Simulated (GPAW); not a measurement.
## Ge: convergence and level of theory in optics

Settings are changed, step by step, from a base run on Ge.

Method: DFT, PBE, plane-wave PAW (GPAW data sets), scalar-relativistic, RPA, optical limit, in GPAW 26.7.0.

Report form: the programs' logs are mostly left out.

### 1. Set-up

The structure is cubic, space group Fd-3m (No. 227). The conventional cell has a = 5.658 Å, b = 5.658 Å, c = 5.658 Å, α = 90.00°, β = 90.00°, γ = 90.00°. Nearest to Ge lie 4 Ge at 2.45 Å.

As a file:

```xyz
2
Lattice="0.0000 2.8289 2.8289 2.8289 0.0000 2.8289 2.8289 2.8289 0.0000" Properties=species:S:1:pos:R:3 pbc="T T T"
Ge    4.2434    4.2434    4.2434
Ge    2.8289    2.8289    2.8289
```

### 2. Bands for the response

The response needs many more empty bands than the density does.

This step: DFT, PBE, plane-wave PAW (GPAW data sets), scalar-relativistic, bands at fixed density (GPAW 26.7.0).

nscf.py reads:

```python
from ase.dft.bandgap import bandgap
from gpaw import GPAW, FermiDirac

calc = GPAW('gs.gpw').fixed_density(kpts={'size': (13, 13, 13), 'gamma': True}, nbands=37, convergence={'bands': 31},
                                    occupations=FermiDirac(0.05), txt='nscf.txt')
print('gap (eV)', bandgap(calc, output=None)[0])
print('direct gap (eV)', bandgap(calc, direct=True, output=None)[0])
print('top band over the Fermi level (eV)', min(calc.get_eigenvalues(kpt=k)[30] for k in range(len(calc.get_ibz_k_points()))) - calc.get_fermi_level())
calc.write('full.gpw', mode='all')
```

Command:

```sh
> OMP_NUM_THREADS=1 python nscf.py
```

Run time: 96 s. Hardware: 1 thread of Arm Neoverse V1, shared host; peak memory 0.22 GiB.

### 3. Dielectric function, RPA

Transitions between filled and empty bands, summed over the zone, give the optical response, so mesh, band count and broadening shape it.

The induced potential is part of this response.

This step: DFT, PBE, plane-wave PAW (GPAW data sets), scalar-relativistic, RPA, optical limit (GPAW 26.7.0).

df.py reads:

```python
from gpaw.response.df import DielectricFunction

df = DielectricFunction('full.gpw', frequencies={'type': 'nonlinear', 'domega0': 0.03, 'omega2': 8},
                        ecut=70,
                        eta=0.12,
                        nbands=31,
                        rate=0.1,
                        txt='df.txt')
for direction in ['x']:
    df.get_dielectric_function(xc='RPA', direction=direction, filename=f'df_{direction}.csv')
```

Command:

```sh
> OMP_NUM_THREADS=1 python df.py
```

The job ended after 13 s (1 thread; peak memory 0.24 GiB).

The Im ε, E ∥ x has structure finer than the step of the table below, so its rows give means over 0.25 eV, whole bins alone (the curve runs from 0.305 to 14.0 eV). Peaks (eV: height): 1.591: 26.5, 3.807: 26.3, 4.470: 19.9.

Sum at mesh points, not converged in k. Table of Im ε, E ∥ x by photon energy; means over each step:

photon energy (eV), Im ε, E ∥ x and a bar:
```
     0.50        5.8 #######
     0.75        3.0 ###
     1.00        6.2 #######
     1.25        8.6 ##########
     1.50       20.0 #########################
     1.75       17.1 #####################
     2.00       13.9 #################
     2.25       11.9 ##############
     2.50       13.1 ################
     2.75       13.7 #################
     3.00       16.4 ####################
     3.25       19.1 #######################
     3.50       18.5 #######################
     3.75       24.3 ##############################
     4.00       18.0 ######################
     4.25       17.1 #####################
     4.50       18.2 ######################
     4.75       11.6 ##############
     5.00        9.9 ############
     5.25        8.4 ##########
     5.50        6.3 #######
     5.75        5.7 #######
     6.00        7.0 ########
     6.25        6.7 ########
     6.50        3.5 ####
     6.75        2.8 ###
     7.00        2.7 ###
     7.25        2.6 ###
     7.50        2.2 ##
     7.75        2.1 ##
     8.00        2.4 ###
     8.25        2.0 ##
     8.50        1.8 ##
     8.75        1.6 ##
     9.00        1.7 ##
     9.25        1.3 #
     9.50        1.1 #
     9.75        1.4 #
    10.00        1.2 #
    10.25        1.0 #
    10.50        0.9 #
    10.75        0.9 #
    11.00        0.9 #
    11.25        0.8 #
    11.50        0.7 
    11.75        0.7 
    12.00        0.6 
    12.25        0.6 
    12.50        0.6 
    12.75        0.5 
    13.00        0.5 
    13.25        0.5 
    13.50        0.5 
    13.75        0.4
```

### 4. Scissors of 2 eV

A scissors shift moves all empty bands up rigidly, as a cheap stand-in for the quasiparticle correction.

df.py, as its differences from that of step 3:

```diff
@@ -7,2 +7,3 @@
                         rate=0.1,
+                        eshift=2,
                         txt='df.txt')
```

Command:

```sh
> OMP_NUM_THREADS=1 python df.py
```

It took 1.2 s on 1 thread; peak memory 0.12 GiB.

The run ended with an error.

The program's message: “AssertionError: A rigid energy shift cannot be applied to the conduction bands if there is no band gap”

### 5. Scissors of 3 eV

The gap is opened by hand; the transitions move up and the static response falls.

df.py, as its differences from that of step 4:

```diff
@@ -7,3 +7,3 @@
                         rate=0.1,
-                        eshift=2,
+                        eshift=3,
                         txt='df.txt')
```

Command:

```sh
> OMP_NUM_THREADS=1 python df.py
```

Elapsed: 1.3 s, on 1 thread; peak memory 0.12 GiB.

The run ended with an error.

The program's message: “AssertionError: A rigid energy shift cannot be applied to the conduction bands if there is no band gap”

### 6. ALDA kernel

The adiabatic LDA kernel adds short-range exchange and correlation to the response; in crystals it binds no excitons.

This step: DFT, PBE, plane-wave PAW (GPAW data sets), scalar-relativistic, linear-response TDDFT with the ALDA kernel, optical limit (GPAW 26.7.0).

df.py, as its differences from that of step 5:

```diff
@@ -7,5 +7,4 @@
                         rate=0.1,
-                        eshift=3,
                         txt='df.txt')
 for direction in ['x']:
-    df.get_dielectric_function(xc='RPA', direction=direction, filename=f'df_{direction}.csv')
+    df.get_dielectric_function(xc='ALDA', direction=direction, filename=f'df_{direction}.csv')
```

Command:

```sh
> OMP_NUM_THREADS=1 python df.py
```

Elapsed: 18 s, on 1 thread; peak memory 0.61 GiB.

The Im ε has structure finer than the step of the table below, so its rows give means over 0.5 eV, whole bins alone (the curve runs from 0.305 to 14.0 eV). Peaks (eV: height): base run 1.59: 26.5, 3.81: 26.3, 4.47: 19.9; ALDA kernel 1.59: 27.7, 3.76: 28.2, 4.42: 19.9.

The runs together. Im ε against photon energy; means over each step:

| photon energy (eV) | base run | ALDA kernel |
| --- | --- | --- |
| 1.0 | 6.01 | 6.26 |
| 1.5 | 17.0 | 17.8 |
| 2.0 | 13.7 | 14.4 |
| 2.5 | 12.9 | 14.0 |
| 3.0 | 16.3 | 18.0 |
| 3.5 | 19.9 | 21.9 |
| 4.0 | 19.5 | 20.5 |
| 4.5 | 16.7 | 16.7 |
| 5.0 | 9.84 | 9.66 |
| 5.5 | 6.48 | 6.39 |
| 6.0 | 6.82 | 6.77 |
| 6.5 | 3.95 | 3.62 |
| 7.0 | 2.64 | 2.55 |
| 7.5 | 2.26 | 2.20 |
| 8.0 | 2.25 | 2.20 |
| 8.5 | 1.81 | 1.77 |
| 9.0 | 1.59 | 1.54 |
| 9.5 | 1.21 | 1.20 |
| 10.0 | 1.25 | 1.21 |
| 10.5 | 0.935 | 0.910 |
| 11.0 | 0.894 | 0.862 |
| 11.5 | 0.742 | 0.710 |
| 12.0 | 0.612 | 0.594 |
| 12.5 | 0.570 | 0.558 |
| 13.0 | 0.487 | 0.471 |
| 13.5 | 0.447 | 0.433 |

### 7. ALDA kernel with scissors of 0.5 eV

ALDA on top of RPA lets exchange and correlation respond too.

df.py, as its differences from that of step 6:

```diff
@@ -7,2 +7,3 @@
                         rate=0.1,
+                        eshift=0.5,
                         txt='df.txt')
```

Command:

```sh
> OMP_NUM_THREADS=1 python df.py
```

Wall time 1.2 s (1 thread); peak memory 0.12 GiB.

The run ended with an error.

The program's message: “AssertionError: A rigid energy shift cannot be applied to the conduction bands if there is no band gap”

### 8. ALDA kernel with scissors of 1 eV

df.py, as its differences from that of step 7:

```diff
@@ -7,3 +7,3 @@
                         rate=0.1,
-                        eshift=0.5,
+                        eshift=1,
                         txt='df.txt')
```

Command:

```sh
> OMP_NUM_THREADS=1 python df.py
```

The job ended after 1.2 s (1 thread; peak memory 0.12 GiB).

The run ended with an error.

The program's message: “AssertionError: A rigid energy shift cannot be applied to the conduction bands if there is no band gap”

### 9. Summary of results

In words: The carriers' damping of 0.1 eV is typed, not computed; it shapes the response at the lowest energies. The gap is so small that the smearing puts carriers across it; at a true gap they would be absent, and excitons are missing too. GPAW's carrier term has the form −ωp²/(ω + i·rate)², which damps like twice the rate and fails at low energy, so the curves leave the lowest energies out. In the base run the sum runs over mesh points 0.15 Å⁻¹ apart with no interpolation, so peaks are partly noise of the mesh, and the Drude plasma energy, a sum over the Fermi surface, isn't converged. Besides steps told in other documents, this task had 10 steps that the program refused or didn't finish; those not told in a step above aren't shown.

[Machine, clock and banner lines and Python warnings are left out of the logs.]

[Logs are printed without paths, hosts, clocks, repeated set-up lines and the standing remarks that a program may print on its own settings, such as how far it seeks lower states.]

[Hosts, paths, dates, database ids (printed as entryN), source tags and the programs' standing remarks are cut or masked in the printed files.]
